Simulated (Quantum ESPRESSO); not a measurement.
# Carriers in K2Te, part 3 of 6

Aim: where do the bands of K2Te have their extrema, how heavy are electrons and holes, and what Seebeck coefficient follows?

Quantum ESPRESSO 7.5; DFT LDA, scalar-relativistic, plane waves, GBRV ultrasoft pseudopotentials.

So far, gap on the ground-state mesh (eV): step 2 (a first look on a coarse mesh) 1.96; step 3 (relaxation) 2.19. The relaxed cell has a = 7.873 Å (conventional setting).

The database entry behind the starting cell differs from later determinations by our own check (0.1 to 0.3 % short, probably kX units), so it need not match the best structure at ambient conditions.

## (4) Ground state

The self-consistent density of the unstrained cell, on which its band runs build.

scf.in

```
&control
   calculation = 'scf'
   prefix = 'x'
   outdir = './tmp'
   pseudo_dir = './pseudo'
   tprnfor = .true.
   tstress = .true.
/
&system
   ibrav = 0
   nat = 3
   ntyp = 2
   ecutwfc = 40.0
   ecutrho = 240.0
   occupations = 'fixed'
   nbnd = 14
/
&electrons
   conv_thr = 1.0d-12
   mixing_beta = 0.7
   electron_maxstep = 100
/
ATOMIC_SPECIES
 K      39.0983  K.upf
 Te    127.6000  Te.upf
CELL_PARAMETERS angstrom
     0.000000000    3.936722228    3.936722228
     3.936722228    0.000000000    3.936722228
     3.936722228    3.936722228    0.000000000
ATOMIC_POSITIONS crystal
 K      0.250000000   0.250000000   0.250000000
 K      0.750000000   0.750000000   0.750000000
 Te     0.000000000   0.000000000   0.000000000
K_POINTS automatic
 6 6 6 0 0 0
```

Run with:

```
$ OMP_NUM_THREADS=1 mpirun -n 4 pw.x -nk 4 -in scf.in > scf.out
```

Log:

```text
[banner, memory and clock lines left out]
Program PWSCF v.7.5

     Message from routine setup:
     using ibrav=0 with symmetry is DISCOURAGED, use correct ibrav instead

     G-vector sticks info

     bravais-lattice index     =            0
     lattice parameter (alat)  =      10.5208  a.u.
     unit-cell volume          =     823.4380 (a.u.)^3
     number of atoms/cell      =            3
     number of atomic types    =            2
     number of electrons       =        24.00
     number of Kohn-Sham states=           14
     kinetic-energy cutoff     =      40.0000  Ry
     charge density cutoff     =     240.0000  Ry
     scf convergence threshold =      1.0E-12
     mixing beta               =       0.7000
     number of iterations used =            8  plain     mixing
     Exchange-correlation= SLA  PZ   NOGX NOGC
                           (   1   1   0   0   0   0   0)

     celldm(1)=  10.520797  celldm(2)=   0.000000  celldm(3)=   0.000000
     celldm(4)=   0.000000  celldm(5)=   0.000000  celldm(6)=   0.000000

     crystal axes: (cart. coord. in units of alat)
               a(1) = (   0.000000   0.707107   0.707107 )
               a(2) = (   0.707107   0.000000   0.707107 )
               a(3) = (   0.707107   0.707107   0.000000 )

     reciprocal axes: (cart. coord. in units 2 pi/alat)
               b(1) = ( -0.707107  0.707107  0.707107 )
               b(2) = (  0.707107 -0.707107  0.707107 )
               b(3) = (  0.707107  0.707107 -0.707107 )

     PseudoPot. # 1 for K  read from file:
     ./pseudo/K.upf
     Pseudo is Ultrasoft + core correction, Zval =  9.0
     Using radial grid of  841 points,  6 beta functions with:
                l(1) =   0
                l(2) =   0
                l(3) =   1
                l(4) =   1
                l(5) =   2
                l(6) =   2
     Q(r) pseudized with  6 coefficients,  rinner =    1.500   1.500   1.500
                                                       1.500   1.500

     PseudoPot. # 2 for Te read from file:
     ./pseudo/Te.upf
     Pseudo is Ultrasoft + core correction, Zval =  6.0
     Using radial grid of  891 points,  5 beta functions with:
                l(1) =   0
                l(2) =   0
                l(3) =   1
                l(4) =   1
                l(5) =   2
     Q(r) pseudized with  6 coefficients,  rinner =    1.800   1.800   1.800
                                                       1.800   1.800

     atomic species   valence    mass     pseudopotential
     K                 9.00    39.09830     K ( 1.00)
     Te                6.00   127.60000     Te( 1.00)

     48 Sym. Ops., with inversion, found

   Cartesian axes

     site n.     atom                  positions (alat units)
         1        K      tau(   1) = (   0.3535534   0.3535534   0.3535534  )
         2        K      tau(   2) = (   1.0606602   1.0606602   1.0606602  )
         3        Te     tau(   3) = (   0.0000000   0.0000000   0.0000000  )

     number of k points=    16
                       cart. coord. in units 2pi/alat
        k(    1) = (   0.0000000   0.0000000   0.0000000), wk =   0.0092593
        k(    2) = (   0.1178511   0.1178511  -0.1178511), wk =   0.0740741
        k(    3) = (   0.2357023   0.2357023  -0.2357023), wk =   0.0740741
        k(    4) = (  -0.3535534  -0.3535534   0.3535534), wk =   0.0370370
        k(    5) = (   0.2357023   0.0000000  -0.0000000), wk =   0.0555556
        k(    6) = (   0.3535534   0.1178511  -0.1178511), wk =   0.2222222
        k(    7) = (  -0.2357023  -0.4714045   0.4714045), wk =   0.2222222
        k(    8) = (  -0.1178511  -0.3535534   0.3535534), wk =   0.2222222
        k(    9) = (   0.0000000  -0.2357023   0.2357023), wk =   0.1111111
        k(   10) = (   0.4714045   0.0000000  -0.0000000), wk =   0.0555556
        k(   11) = (  -0.1178511  -0.5892557   0.5892557), wk =   0.2222222
        k(   12) = (  -0.0000000  -0.4714045   0.4714045), wk =   0.1111111
        k(   13) = (  -0.7071068   0.0000000   0.0000000), wk =   0.0277778
        k(   14) = (  -0.2357023  -0.4714045   0.7071068), wk =   0.2222222
        k(   15) = (  -0.1178511  -0.3535534   0.5892557), wk =   0.2222222
        k(   16) = (  -0.7071068   0.2357023   0.0000000), wk =   0.1111111

     Dense  grid:    51493 G-vectors     FFT dimensions: (  54,  54,  54)

     Smooth grid:    27989 G-vectors     FFT dimensions: (  45,  45,  45)

     Initial potential from superposition of free atoms

     starting charge      22.9942, renormalised to      24.0000
     Starting wfcs are   20 randomized atomic wfcs

     per-process dynamical memory:    39.8 Mb

     Self-consistent Calculation

     iteration #  1     ecut=    40.00 Ry     beta= 0.70
     Davidson diagonalization with overlap
     ethr =  1.00E-02,  avg # of iterations =  3.9

     total energy              =    -140.50298372 Ry
     estimated scf accuracy    <       0.39216778 Ry

     iteration #  2     ecut=    40.00 Ry     beta= 0.70
     Davidson diagonalization with overlap
     ethr =  1.63E-03,  avg # of iterations =  4.8

     total energy              =    -140.66009527 Ry
     estimated scf accuracy    <       0.11896972 Ry

     iteration #  3     ecut=    40.00 Ry     beta= 0.70
     Davidson diagonalization with overlap
     ethr =  4.96E-04,  avg # of iterations =  4.1

     total energy              =    -140.68689675 Ry
     estimated scf accuracy    <       0.00316391 Ry

     iteration #  4     ecut=    40.00 Ry     beta= 0.70
     Davidson diagonalization with overlap
     c_bands:  1 eigenvalues not converged
     ethr =  1.32E-05,  avg # of iterations = 12.9

     total energy              =    -140.69332589 Ry
     estimated scf accuracy    <       0.00099113 Ry

     iteration #  5     ecut=    40.00 Ry     beta= 0.70
     Davidson diagonalization with overlap
     ethr =  4.13E-06,  avg # of iterations =  4.9

     total energy              =    -140.69360355 Ry
     estimated scf accuracy    <       0.00082566 Ry

     iteration #  6     ecut=    40.00 Ry     beta= 0.70
     Davidson diagonalization with overlap
     ethr =  3.44E-06,  avg # of iterations =  2.0

     total energy              =    -140.69368254 Ry
     estimated scf accuracy    <       0.00005287 Ry

     iteration #  7     ecut=    40.00 Ry     beta= 0.70
     Davidson diagonalization with overlap
     ethr =  2.20E-07,  avg # of iterations =  7.1

     total energy              =    -140.69374113 Ry
     estimated scf accuracy    <       0.00003271 Ry

     iteration #  8     ecut=    40.00 Ry     beta= 0.70
     Davidson diagonalization with overlap
[...]
total energy              =    -140.69374866 Ry
     estimated scf accuracy    <       0.00000002 Ry

     iteration # 13     ecut=    40.00 Ry     beta= 0.70
     Davidson diagonalization with overlap
     ethr =  9.36E-11,  avg # of iterations =  4.4

     total energy              =    -140.69374863 Ry
     estimated scf accuracy    <       0.00000005 Ry

     iteration # 14     ecut=    40.00 Ry     beta= 0.70
     Davidson diagonalization with overlap
     ethr =  9.36E-11,  avg # of iterations =  5.1

     total energy              =    -140.69374866 Ry
     estimated scf accuracy    <       0.00000007 Ry

     iteration # 15     ecut=    40.00 Ry     beta= 0.70
     Davidson diagonalization with overlap
     ethr =  9.36E-11,  avg # of iterations =  2.0

     total energy              =    -140.69374866 Ry
     estimated scf accuracy    <       0.00000003 Ry

     iteration # 16     ecut=    40.00 Ry     beta= 0.70
     Davidson diagonalization with overlap
     ethr =  9.36E-11,  avg # of iterations =  2.0

     total energy              =    -140.69374865 Ry
     estimated scf accuracy    <       0.00000001 Ry

     iteration # 17     ecut=    40.00 Ry     beta= 0.70
     Davidson diagonalization with overlap
     ethr =  6.22E-11,  avg # of iterations =  4.0

     total energy              =    -140.69374866 Ry
     estimated scf accuracy    <          2.4E-09 Ry

     iteration # 18     ecut=    40.00 Ry     beta= 0.70
     Davidson diagonalization with overlap
     ethr =  9.80E-12,  avg # of iterations =  3.7

     total energy              =    -140.69374866 Ry
     estimated scf accuracy    <          7.3E-10 Ry

     iteration # 19     ecut=    40.00 Ry     beta= 0.70
     Davidson diagonalization with overlap
     ethr =  3.04E-12,  avg # of iterations =  3.1

     total energy              =    -140.69374866 Ry
     estimated scf accuracy    <          4.1E-10 Ry

     iteration # 20     ecut=    40.00 Ry     beta= 0.70
     Davidson diagonalization with overlap
     ethr =  1.71E-12,  avg # of iterations =  4.1

     total energy              =    -140.69374866 Ry
     estimated scf accuracy    <          7.3E-12 Ry

     iteration # 21     ecut=    40.00 Ry     beta= 0.70
     Davidson diagonalization with overlap
     ethr =  1.00E-13,  avg # of iterations =  6.2

     total energy              =    -140.69374866 Ry
     estimated scf accuracy    <          2.7E-11 Ry

     iteration # 22     ecut=    40.00 Ry     beta= 0.70
     Davidson diagonalization with overlap
     ethr =  1.00E-13,  avg # of iterations =  4.2

     total energy              =    -140.69374866 Ry
     estimated scf accuracy    <          6.8E-11 Ry

     iteration # 23     ecut=    40.00 Ry     beta= 0.70
     Davidson diagonalization with overlap
     ethr =  1.00E-13,  avg # of iterations =  1.0

     total energy              =    -140.69374866 Ry
     estimated scf accuracy    <          6.8E-11 Ry

     iteration # 24     ecut=    40.00 Ry     beta= 0.70
     Davidson diagonalization with overlap
     ethr =  1.00E-13,  avg # of iterations =  4.2

     total energy              =    -140.69374866 Ry
     estimated scf accuracy    <          1.9E-12 Ry

     iteration # 25     ecut=    40.00 Ry     beta= 0.70
     Davidson diagonalization with overlap
     ethr =  1.00E-13,  avg # of iterations =  1.2

     total energy              =    -140.69374866 Ry
     estimated scf accuracy    <          1.2E-12 Ry

     iteration # 26     ecut=    40.00 Ry     beta= 0.70
     Davidson diagonalization with overlap
     ethr =  1.00E-13,  avg # of iterations =  1.0

     End of self-consistent calculation

          k = 0.0000 0.0000 0.0000 (  3527 PWs)   bands (ev):

   -26.7571 -26.7125 -10.5285 -10.5285 -10.5285 -10.3728 -10.3728 -10.3728
    -6.4494   2.1407   2.1407   2.1407   4.4441   7.1021

          k = 0.1179 0.1179-0.1179 (  3545 PWs)   bands (ev):

   -26.7540 -26.7154 -10.5253 -10.5199 -10.5199 -10.3985 -10.3843 -10.3843
    -6.3985   1.8694   2.1665   2.1665   5.0379   7.1030

          k = 0.2357 0.2357-0.2357 (  3500 PWs)   bands (ev):

   -26.7455 -26.7233 -10.5195 -10.4939 -10.4939 -10.4453 -10.4144 -10.4144
    -6.2987   1.5404   2.2176   2.2176   5.9630   7.5625

          k =-0.3536-0.3536 0.3536 (  3498 PWs)   bands (ev):

   -26.7343 -26.7343 -10.5193 -10.4658 -10.4601 -10.4601 -10.4506 -10.4506
    -6.2499   1.4300   2.2430   2.2430   6.3771   6.9233

          k = 0.2357 0.0000-0.0000 (  3543 PWs)   bands (ev):

   -26.7532 -26.7161 -10.5399 -10.5399 -10.4793 -10.4484 -10.3661 -10.3661
    -6.3823   1.8034   2.1712   2.1712   5.2173   6.8328

          k = 0.3536 0.1179-0.1179 (  3516 PWs)   bands (ev):

   -26.7473 -26.7215 -10.5485 -10.5379 -10.5099 -10.4333 -10.3773 -10.3723
    -6.3007   1.5777   2.1633   2.2108   5.8741   6.7953

          k =-0.2357-0.4714 0.4714 (  3521 PWs)   bands (ev):

   -26.7379 -26.7305 -10.5748 -10.5209 -10.5127 -10.4130 -10.4002 -10.3905
    -6.2367   1.5108   2.0855   2.2454   6.1161   6.8016

          k =-0.1179-0.3536 0.3536 (  3521 PWs)   bands (ev):

   -26.7407 -26.7278 -10.5773 -10.4991 -10.4702 -10.4537 -10.4409 -10.3636
    -6.2522   1.5553   2.0606   2.2412   6.2313   6.7911

          k = 0.0000-0.2357 0.2357 (  3521 PWs)   bands (ev):

   -26.7493 -26.7196 -10.5549 -10.4931 -10.4840 -10.4499 -10.4227 -10.3598
    -6.3325   1.6791   2.1315   2.2019   5.7207   7.0382

          k = 0.4714 0.0000-0.0000 (  3519 PWs)   bands (ev):

   -26.7454 -26.7231 -10.5924 -10.5607 -10.5607 -10.3779 -10.3532 -10.3532
    -6.2553   1.4357   2.2280   2.2280   5.5753   6.9840

          k =-0.1179-0.5893 0.5893 (  3497 PWs)   bands (ev):

   -26.7405 -26.7277 -10.6366 -10.5586 -10.5551 -10.3643 -10.3610 -10.3425
    -6.2092   1.4425   2.1109   2.2510   5.4600   6.8183

          k =-0.0000-0.4714 0.4714 (  3498 PWs)   bands (ev):

   -26.7341 -26.7341 -10.6297 -10.5388 -10.5216 -10.4023 -10.3929 -10.3361
    -6.2081   1.6946   1.8035   2.2574   5.7286   6.9994

          k =-0.7071 0.0000 0.0000 (  3490 PWs)   bands (ev):

   -26.7414 -26.7266 -10.6611 -10.5708 -10.5708 -10.3465 -10.3465 -10.3258
    -6.1949   1.3268   2.2542   2.2542   5.2171   6.5247

          k =-0.2357-0.4714 0.7071 (  3513 PWs)   bands (ev):

   -26.7416 -26.7268 -10.5990 -10.5562 -10.5075 -10.4136 -10.3846 -10.3474
    -6.2386   1.5489   2.0407   2.2327   5.8199   7.2301

          k =-0.1179-0.3536 0.5893 (  3518 PWs)   bands (ev):

   -26.7341 -26.7341 -10.6240 -10.5694 -10.4625 -10.4613 -10.3545 -10.3511
    -6.2081   1.6561   1.8594   2.2393   5.7276   7.1712

          k =-0.7071 0.2357 0.0000 (  3506 PWs)   bands (ev):

   -26.7378 -26.7303 -10.6501 -10.5821 -10.5163 -10.4045 -10.3418 -10.3309
    -6.1943   1.5318   1.9893   2.2303   5.4383   6.9318

     highest occupied, lowest unoccupied level (ev):     2.2574    4.4441

!    total energy              =    -140.69374866 Ry
     estimated scf accuracy    <          5.9E-13 Ry

     The total energy is the sum of the following terms:
     one-electron contribution =     -58.62490882 Ry
     hartree contribution      =      34.75029646 Ry
     xc contribution           =     -32.29821021 Ry
     ewald contribution        =     -84.52092609 Ry

     convergence has been achieved in  26 iterations

     Forces acting on atoms (cartesian axes, Ry/au):

     atom    1 type  1   force =    -0.00000000    0.00000000   -0.00000000
     atom    2 type  1   force =     0.00000000   -0.00000000    0.00000000
     atom    3 type  2   force =    -0.00000000   -0.00000000    0.00000000

     Total force =     0.000000     Total SCF correction =     0.000000

     Computing stress (Cartesian axis) and pressure

          total   stress  (Ry/bohr**3)                   (kbar)     P=       -3.31
  -0.00002251  -0.00000000  -0.00000000           -3.31       -0.00       -0.00
  -0.00000000  -0.00002251  -0.00000000           -0.00       -3.31       -0.00
  -0.00000000  -0.00000000  -0.00002251           -0.00       -0.00       -3.31

     XML data file, charge density, pseudopotentials, collected wavefunctions
```

Run time: 14 s. Hardware: 4 MPI ranks of Arm Neoverse V2, shared host; peak memory 0.13 GiB.

At this level the gap is 2.19 eV on the k-mesh of the self-consistent run, which can miss the band edges.

(Part 3 of 6 ends here.)

[Launcher and loader lines and one remark on files are left out of these logs.]

[Logs are printed without paths, hosts, clocks, repeated set-up lines and the standing remarks that a program may print on its own settings, such as how far it seeks lower states.]

[Hosts, paths, dates, database ids (printed as entryN), source tags and the programs' standing remarks are cut or masked in the printed files.]
